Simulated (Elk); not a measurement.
# Optical spectrum of MoP, level by level, part 2 of 2

Settings are changed, step by step, from a base run on MoP.

Elk 11.2.3 (patched build); DFT, LDA, all-electron APW+lo, Dirac cores, scalar-relativistic bands, independent-particle optical response without local fields.

So far. Step 5 (Functional PBE): The Drude plasma energy along the first axis goes from 5.26 to 5.24 eV, at about the same cost with the bands' step included (this step alone took 4.9 s, against 4.8 s). Step 7 (Functional TB-mBJ): The Drude plasma energy along the first axis goes from 5.26 to 5.09 eV, at 4.8 times the base run's time with the bands' step included (this step alone took 5 s, against 4.8 s).

## Step 8: Ground state with TB-mBJ and spin-orbit coupling

This step: DFT, mBJ, all-electron APW+lo, Dirac cores, scalar-relativistic bands with second-variational spin-orbit coupling, ground state (Elk 11.2.3 (patched build)).

File elk.in:

```
tasks
  1
  120

xctype
  100 208 12

metagga
  .true.

nempty
  12

lorbcnd
  .true.

rgkmax
  7.0

spinorb
  .true.

cmagz
  .true.

swidth
  0.0018375

maxscl
  100

epsengy
  1e-05

sppath
  './'

avec
  6.090587299672 0.000000000000 0.000000000000
  -3.045293649836 5.274603325483 0.000000000000
  0.000000000000 0.000000000000 6.030116063681

atoms
  2
  'Mo.in'
  1
  0.000000000000 0.000000000000 0.000000000000   0.000 0.000 0.000
  'P.in'
  1
  0.333333333333 0.666666666667 0.500000000000   0.000 0.000 0.000

ngridk
  12 12 10
```

Launch:

```bash
OMP_NUM_THREADS=4 elk
```

Numbers of over 12 decimals in the logs are rounded to 6 here.

What it wrote:

```text
tins        :   0.8098943542E-20
 total moment                :   0.1024913398E-18

Tran-Blaha '09 constant c :    1.135929786

RMS change in Kohn-Sham potential (target) :   0.2259487420E-01 (   1000000.000    )
Absolute change in total energy (target)   :   0.8718827758E-04 (  0.1000000000E-04)

[... 1 loops left out ...]

┌─────────────────┐
│ Loop number : 4 │
└─────────────────┘

Energies :
 Fermi                       :     0.440189
 sum of occupied eigenvalues :     -2598.4551349300
[...]
total charge                :    57.00000000
 error                       :   0.1950153180E-02

Moments :
 interstitial                :  -0.8392099157E-19
 muffin-tins
  species : 1 (Mo)
   atom 1                    :  -0.2537891688E-20
  species : 2 (P)
   atom 1                    :   0.8130018846E-20
 total in muffin-tins        :   0.5592127157E-20
 total moment                :  -0.7832886441E-19

Tran-Blaha '09 constant c :    1.135929848

┌──────────────────────────────┐
│ Self-consistent loop stopped │
└──────────────────────────────┘

Warning : core states of species 2 leak from the muffin-tin :   0.5098656134E-03

Wrote STATE.OUT
[key lines of the parts left out:]
total energy                :     -4244.3982172222
```

The job ended after 4.5 min (4 threads of Arm Neoverse N1, shared host; peak memory 0.42 GiB).

This step gave:

| Item | Value |
| --- | --- |
| DOS at the Fermi level | 0.8262 states/eV/cell |
| total moment | -7.83e-20 μB |

## Step 9: Spin-orbit coupling, TB-mBJ

Spin-orbit coupling splits p, d and f bands, most on heavy atoms, and doubles the states to solve for.

This step: DFT, mBJ, all-electron APW+lo, Dirac cores, scalar-relativistic bands with second-variational spin-orbit coupling, independent-particle optical response without local fields (Elk 11.2.3 (patched build)).

elk.in: that of step 8 with these lines changed.

```diff
@@ -1,4 +1,10 @@
 tasks
-  1
-  120
+  121
+
+optcomp
+  1 1
+  3 3
+
+intraband
+  .true.
 
@@ -26,9 +32,7 @@
 swidth
-  0.0018375
+  0.0055124
 
-maxscl
-  100
-
-epsengy
-  1e-05
+wplot
+  400 100 0
+  0.0 0.58799
```

Launch:

```bash
OMP_NUM_THREADS=4 elk
```

What it wrote:

```text
┌─────────────────────────────────┐
│ Elk code version 11.2.3 started │
└─────────────────────────────────┘

Info(readinput): parameters set by metagga option
 lmaxi : 2
 gmaxvr :    16.00000000
 nrmtscf :    3.000000000
 msmgmt : 4
 epspot :    1000000.000
 epsengy :   0.1000000000E-05
 rminall :   0.1000000000E-04

┌────────────────────┐
│ Current task : 121 │
└────────────────────┘

Warning(chksvso): spin-orbit splittings by the second variation are low [figures from our tests cut]: local-orbitals by j (lorbdm 7 and 8, zora) mend levels alone
Info(checkmt): changed muffin-tin radius of species 1 (Mo) from   2.6000 to   2.4819
Info(checkmt): changed muffin-tin radius of species 2 (P) from   2.2000 to   2.1001

Info(dielectric):
 dielectric tensor written to EPSILON_ij.OUT
 optical conductivity written to SIGMA_ij.OUT
 plasma frequency written to PLASMA_ij.OUT
 for components
  i = 1, j = 1
  i = 3, j = 3

┌──────────────────┐
│ Elk code stopped │
└──────────────────┘
```

Run time: 19 s. Hardware: 4 threads; peak memory 0.04 GiB.

Numbers from this step:

```
Drude plasma energy, first axis : 5.074 eV
```

TB-mBJ gaps from this build of Elk lie 0.1 to 0.25 eV off published all-electron values in test cases.

The Im ε, E ∥ x has structure finer than the step of the table below, so its rows give means over 0.5 eV, whole bins alone (the curve runs from 0.32 to 16.0 eV). Peaks (eV: height): functional TB-mBJ 0.92: 18.2, 2.16: 20.8, 6.40: 15.7; spin-orbit coupling, TB-mBJ 2.16: 20.7, 6.40: 15.6.

The runs together, line E ∥ x. Table of Im ε, E ∥ x by photon energy; means over each step:

| photon energy (eV) | functional TB-mBJ | spin-orbit coupling, TB-mBJ |
| --- | --- | --- |
| 1.0 | 15.6 | 15.4 |
| 1.5 | 10.2 | 10.2 |
| 2.0 | 16.8 | 16.8 |
| 2.5 | 17.9 | 17.9 |
| 3.0 | 14.3 | 14.3 |
| 3.5 | 9.49 | 9.49 |
| 4.0 | 8.20 | 8.20 |
| 4.5 | 9.87 | 9.91 |
| 5.0 | 13.1 | 13.1 |
| 5.5 | 12.9 | 12.9 |
| 6.0 | 15.0 | 15.0 |
| 6.5 | 14.7 | 14.7 |
| 7.0 | 11.2 | 11.2 |
| 7.5 | 8.97 | 8.97 |
| 8.0 | 5.42 | 5.44 |
| 8.5 | 4.49 | 4.49 |
| 9.0 | 4.07 | 4.07 |
| 9.5 | 4.13 | 4.13 |
| 10.0 | 4.85 | 4.87 |
| 10.5 | 5.61 | 5.58 |
| 11.0 | 4.80 | 4.79 |
| 11.5 | 4.23 | 4.23 |
| 12.0 | 4.23 | 4.22 |
| 12.5 | 3.36 | 3.37 |
| 13.0 | 2.95 | 2.95 |
| 13.5 | 2.33 | 2.33 |
| 14.0 | 1.87 | 1.87 |
| 14.5 | 1.43 | 1.43 |
| 15.0 | 1.15 | 1.15 |
| 15.5 | 0.916 | 0.920 |

Against “functional TB-mBJ”: The Drude plasma energy along the first axis goes from 5.09 to 5.07 eV, at 1.5 times that run's time with the bands' step included (this step alone took 19 s, against 5 s).

## Step 10: Runs side by side

Times include the step that made the bands; memory is that of the last step alone.

Times are for 4 threads of Arm Neoverse N1, shared host. Results by setting:

| no. | run | Drude plasma energy, first axis (eV) | time | memory (GiB) |
| --- | --- | --- | --- | --- |
| 1 | independent particles | 5.263 | 40 s | 0.04 |
| 2 | functional PBE | 5.239 | 46 s | 0.04 |
| 3 | functional TB-mBJ | 5.087 | 3.2 min | 0.04 |
| 4 | spin-orbit coupling, TB-mBJ | 5.074 | 4.8 min | 0.04 |

## Step 11: Summary of results

* Drude plasma energy, first axis: 5.26 eV

What this shows: The Drude plasma energy along the first axis moves most in “functional TB-mBJ” (-3 %). It changes by under 1 % in “functional PBE” and “spin-orbit coupling, TB-mBJ, against functional TB-mBJ”. Along x the bare Drude plasma energy is 5.3 eV; Re ε first rises through zero at 1.31 eV, far lower, because interband transitions screen the carriers. Im ε is 10.0 there, so the loss peak at that energy is weak. Across the runs of step 10 the Drude plasma energy, first axis runs from 5.07 eV (spin-orbit coupling, TB-mBJ) to 5.26 eV (independent particles), while the wall time spans a factor of 7.2. The carriers' damping of 0.15 eV is typed, not computed; at 0.8 eV the carriers give 41 % of Im ε along the first axis; the rest comes from the sum over bands, which at low energy also holds close bands and the noise of the mesh. In the base run the sum runs over mesh points 0.20 Å⁻¹ apart with no interpolation, so peaks are partly noise of the mesh, and the Drude plasma energy, a sum over the Fermi surface, isn't converged.

[Machine, clock and banner lines and Python warnings are left out of the logs.]

[Logs are printed without paths, hosts, clocks, repeated set-up lines and the standing remarks that a program may print on its own settings, such as how far it seeks lower states.]

[Hosts, paths, dates, database ids (printed as entryN), source tags and the programs' standing remarks are cut or masked in the printed files.]
